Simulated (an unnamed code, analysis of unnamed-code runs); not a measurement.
## FePO4 (P3_121): does an added hole stay on Fe?

Aim: the energy barrier that a trapped hole meets when it moves from one Fe atom to another one nearby in FePO4 (P3_121). The model is a cell of 72 host atoms.

Method: plane-wave PAW DFT, PBEsol+U; relaxation of all atoms of a supercell at fixed charge in a uniform background; PAW set soft_1, in the unnamed code.

**1. Set-up**

The cell holds 72 atoms: 12 Fe, 12 P and 48 O. Its edges and angles: a = 10.167 Å, b = 10.167 Å, c = 11.340 Å, α = 90.0°, β = 90.0°, γ = 120.0°. It derives from FePO4 (space group P3_121). Nearest the centre at fractional (0.385, 0.750, 0.833): O30 at 1.68 Å, O63 at 1.75 Å, O32 at 2.19 Å, P24 at 2.22 Å, Fe56 at 2.28 Å, Fe19 at 2.28 Å, O33 at 2.67 Å, O35 at 2.89 Å.

Hubbard terms: Fe d 4.0 eV. They were chosen, not fitted, to curb self-interaction in the shells named, the trial site's among them. The two sites are Fe56 and Fe19. The cell's shortest repeat is 10.2 Å. The host's moments were started ferromagnetic, high spin; both sites carry the same spin direction.

**2. The cell without the carrier**

The neutral cell is relaxed first, from small random displacements, so that bond lengths and moments with the carrier can be set beside those of a relaxed cell without it.

File neutral.relax/input.yaml:

```yaml
crystal:
  lattice:
    - [10.16739344, -6.0e-08, 0.0]
    - [-5.08369667, 8.80522104, 0.0]
    - [0.0, 0.0, 11.34037767]
  atoms:
    - { symbol: Fe, position: [0.270377, 0.270377, 0.0], spin: 5.0 }
    - { symbol: Fe, position: [0.0, 0.229623, 0.666667], spin: 5.0 }
    - { symbol: Fe, position: [0.229623, 0.0, 0.333333], spin: 5.0 }
    - { symbol: P, position: [0.270937, 0.270937, 0.5] }
    - { symbol: P, position: [0.0, 0.229063, 0.166667] }
    - { symbol: P, position: [0.229063, 0.0, 0.833333] }
    - { symbol: O, position: [0.131303, 0.205641, 0.125189] }
    - { symbol: O, position: [0.294359, 0.425662, 0.458522] }
    - { symbol: O, position: [0.074338, 0.368697, 0.791855] }
    - { symbol: O, position: [0.425662, 0.294359, 0.541478] }
    - { symbol: O, position: [0.368697, 0.074338, 0.208145] }
    - { symbol: O, position: [0.205641, 0.131303, 0.874811] }
    - { symbol: O, position: [0.208118, 0.157854, 0.396162] }
    - { symbol: O, position: [0.342146, 0.050265, 0.729495] }
    - { symbol: O, position: [0.449735, 0.291882, 0.062829] }
    - { symbol: O, position: [0.050265, 0.342146, 0.270505] }
    - { symbol: O, position: [0.291882, 0.449735, 0.937171] }
    - { symbol: O, position: [0.157854, 0.208118, 0.603838] }
    - { symbol: Fe, position: [0.270377, 0.770377, 0.0], spin: 5.0 }
    - { symbol: Fe, position: [0.0, 0.729623, 0.666667], spin: 5.0 }
    - { symbol: Fe, position: [0.229623, 0.5, 0.333333], spin: 5.0 }
    - { symbol: P, position: [0.270937, 0.770937, 0.5] }
    - { symbol: P, position: [0.0, 0.729063, 0.166667] }
    - { symbol: P, position: [0.229063, 0.5, 0.833333] }
    - { symbol: O, position: [0.131303, 0.705641, 0.125189] }
    - { symbol: O, position: [0.294359, 0.925662, 0.458522] }
    - { symbol: O, position: [0.074338, 0.868697, 0.791855] }
    - { symbol: O, position: [0.425662, 0.794359, 0.541478] }
    - { symbol: O, position: [0.368697, 0.574338, 0.208145] }
    - { symbol: O, position: [0.205641, 0.631303, 0.874811] }
    - { symbol: O, position: [0.208118, 0.657854, 0.396162] }
    - { symbol: O, position: [0.342146, 0.550265, 0.729495] }
    - { symbol: O, position: [0.449735, 0.791882, 0.062829] }
    - { symbol: O, position: [0.050265, 0.842146, 0.270505] }
    - { symbol: O, position: [0.291882, 0.949735, 0.937171] }
    - { symbol: O, position: [0.157854, 0.708118, 0.603838] }
    - { symbol: Fe, position: [0.770377, 0.270377, 0.0], spin: 5.0 }
    - { symbol: Fe, position: [0.5, 0.229623, 0.666667], spin: 5.0 }
    - { symbol: Fe, position: [0.729623, 0.0, 0.333333], spin: 5.0 }
    - { symbol: P, position: [0.770937, 0.270937, 0.5] }
    - { symbol: P, position: [0.5, 0.229063, 0.166667] }
    - { symbol: P, position: [0.729063, 0.0, 0.833333] }
    - { symbol: O, position: [0.631303, 0.205641, 0.125189] }
    - { symbol: O, position: [0.794359, 0.425662, 0.458522] }
    - { symbol: O, position: [0.574338, 0.368697, 0.791855] }
    - { symbol: O, position: [0.925662, 0.294359, 0.541478] }
    - { symbol: O, position: [0.868697, 0.074338, 0.208145] }
    - { symbol: O, position: [0.705641, 0.131303, 0.874811] }
    - { symbol: O, position: [0.708118, 0.157854, 0.396162] }
    - { symbol: O, position: [0.842146, 0.050265, 0.729495] }
    - { symbol: O, position: [0.949735, 0.291882, 0.062829] }
    - { symbol: O, position: [0.550265, 0.342146, 0.270505] }
    - { symbol: O, position: [0.791882, 0.449735, 0.937171] }
    - { symbol: O, position: [0.657854, 0.208118, 0.603838] }
    - { symbol: Fe, position: [0.770377, 0.770377, 0.0], spin: 5.0 }
    - { symbol: Fe, position: [0.5, 0.729623, 0.666667], spin: 5.0 }
    - { symbol: Fe, position: [0.729623, 0.5, 0.333333], spin: 5.0 }
    - { symbol: P, position: [0.770937, 0.770937, 0.5] }
    - { symbol: P, position: [0.5, 0.729063, 0.166667] }
    - { symbol: P, position: [0.729063, 0.5, 0.833333] }
    - { symbol: O, position: [0.631303, 0.705641, 0.125189] }
    - { symbol: O, position: [0.794359, 0.925662, 0.458522] }
    - { symbol: O, position: [0.574338, 0.868697, 0.791855] }
    - { symbol: O, position: [0.925662, 0.794359, 0.541478] }
    - { symbol: O, position: [0.868697, 0.574338, 0.208145] }
    - { symbol: O, position: [0.705641, 0.631303, 0.874811] }
    - { symbol: O, position: [0.708118, 0.657854, 0.396162] }
    - { symbol: O, position: [0.842146, 0.550265, 0.729495] }
    - { symbol: O, position: [0.949735, 0.791882, 0.062829] }
    - { symbol: O, position: [0.550265, 0.842146, 0.270505] }
    - { symbol: O, position: [0.791882, 0.949735, 0.937171] }
    - { symbol: O, position: [0.657854, 0.708118, 0.603838] }
basis:
  ecutwfc: 420
  xc_grid: 2
hamiltonian:
  xc: pbesol
  hubbard:
    sites: [{ species: Fe, l: d, u_eff: 4.0 }]
    projectors: ortho-atomic
  pseudopotentials: { kind: paw, paw: { folder: soft_1 }, xc_functional: pbe }
kpoints:
  mp_grid: { grid: [1, 1, 1] }
magnetization:
  spin_polarized: true
  initial_magnetization: 60
  spin_locking: { lock_magnetization: hard }
scf:
  occupations: { method: fermi_dirac, width: 0.01 }
  max_iter: 120
  lower_state_search: "off"
output:
  forces: true
relax:
  f_tol: 0.02
  max_steps: 70
  random_displacement: { amplitude: 0.04, seed: 20 }
checkpoint:
  write: "../neutral.relax.run"
  compress: false
  write_wavefunctions: true
  write_every: 100000
```

Command:

```bash
$ dft run input.yaml --threads 32 --pin off --max-ram 84787MiB --backend cuda --events-out ev --progress --plain --runs-dir out --max-vram 78GiB
```

Numbers of over 12 decimals in the logs are rounded to 6 here.

The log of the run:

```text
[... repeated set-up lines and file paths are left out, and long positions are rounded to six places ...]
Engine: dft, aarch64-unknown-linux-gnu
Pseudopotentials: kind: paw
Pseudopotential: Fe, paw, valence charge 16, recommended cutoff 420 eV (normal), soft_1/Fe.paw
Pseudopotential: P, paw, valence charge 5, recommended cutoff 420 eV (normal), soft_1/P.paw
Pseudopotential: O, paw, valence charge 6, recommended cutoff 420 eV (normal), soft_1/O.paw
Functional definition: PBEsol
  exchange = pbesol_x
  correlation = pbesol_c
[...]
Crystal: 72 atoms, lattice volume = 1015.260 Å³
Basis set: ecut = 420 eV, 19789 PW (Γ), exchange–correlation on 144×144×160 points (8 copies of the dense FFT grid, shifted against one another)
Bands: 372, of which v1, the nominal top of the filled ones, is band 270 counted from 1 (269 counted from 0)
Symmetry: 1 space group operations
k-points: 1
Non-local potential: Fe, projectors of the file, l = 0: 3, l = 1: 2, l = 2: 3, l = 3: 1
Non-local potential: P, projectors of the file, l = 0: 2, l = 1: 2, l = 2: 1
Non-local potential: O, projectors of the file, l = 0: 2, l = 1: 2, l = 2: 1
PAW form: soft (Blöchl's): semilocal exchange-correlation on the pseudo side does not see the compensation charge
PAW frozen core: Fe, regenerated for the run's functional, and the local potential with it (the file was generated under x = pbe(κ = 0.804, μ = 0.219515), c = pbe(β = 0.066725))
[...]
Internal energy: -89178.038383 eV  (E = F + TS)
E sigma→0 (E₀):  -89178.038383 eV
Fermi energy:    4.261973 (↑ 5.535182, ↓ 4.069471) eV
--- Per-component energies (eV) ---
  E_band       = -7406.429382
  E_kinetic    = 12857.916255
  E_local      = -67320.328782  (includes V_loc(G=0)·N_el)
  E_nonlocal   = 6376.334579
  E_hartree    = 26751.326063
  E_xc         = -5547.958127
  E_vxc        = -6744.316709  (∫ρ·V_xc dr)
  E_hubbard    = 17.822924  (on-site DFT+U / exact-exchange correction)
  E_vhub       = -104.833807  (the Hubbard potential's part of the band-sum identity)
  E_paw        = -30232.138554  (= ΣΔE_a)
  E_vpaw       = -5973.886478  (= ΣTr[D̂ρ^β])
  E_aug_tail   = 0.028980  (compensation charges beyond the density's cutoff)
  E_ewald      = -32085.439118
  E_core_change = 4.397397  (= ΣΔE_core)
  E_smearing   = -0.000000  (= −TS)
  E_closure    = -0.000000  (closes the sum)
  Σ components = -89178.038383   (vs F -89178.038383, Δ=0.00e0)
--- Forces (eV/Å), atoms counted from 1 ---
  atom   1  Fe     0.00320492     0.00095877     0.00052325
  atom   2  Fe     0.00113365     0.00041316     0.00017320
  [... 4 atoms left out ...]
  [... 66 more lines of this table ...]
  max |Σ_I F_I| component: 7.45e-5 eV/Å
--- Band table (eV) ---
  k-point 0 ↑: bands = ["-87.3835", "-87.3820", "-87.3817", "-87.3812", "-87.3811", "-87.3810", "-87.3810", "-87.3809", "-87.3806", [... rest cut ...]
  k-point 0 ↓: bands = ["-82.4994", "-82.4979", "-82.4977", "-82.4972", "-82.4970", "-82.4970", "-82.4970", "-82.4968", "-82.4965", [... rest cut ...]
Occupation matrices written to <dir>
--- Relaxed structure (5 steps of the walk, 5 accepted, 0 SCFs on fresh bases) ---
  F+E_penalty+E_count = -89178.03838330 eV   max|allowed force component| = 1.028e-2 eV/Å
  atoms:
    - { symbol: Fe, position: [0.270545, 0.270508, 0.000555] }
    - { symbol: Fe, position: [-0.000508, 0.229440, 0.667238] }
    [... 4 atoms left out ...]
  [... 66 more lines of this table ...]
[key lines of the parts left out:]
SCF converged after 2 iterations
Magnetization: 60.0000 μB (300.0000 up, 240.0000 down)
Free energy (F): -89178.038383 eV
```

Elapsed: 4.5 s, on 1 × NVIDIA GB200 with 32 threads of Arm Neoverse V2, shared host; peak memory 1.7 GiB.

The largest displacement from an ideal site is 0.012 Å.

[end of part 1 of 2]

[Logs are printed without paths, hosts, clocks, repeated set-up lines and the standing remarks that a program may print on its own settings, such as how far it seeks lower states.]

[Hosts, paths, dates, database ids (printed as entryN), source tags and the programs' standing remarks are cut or masked in the printed files.]
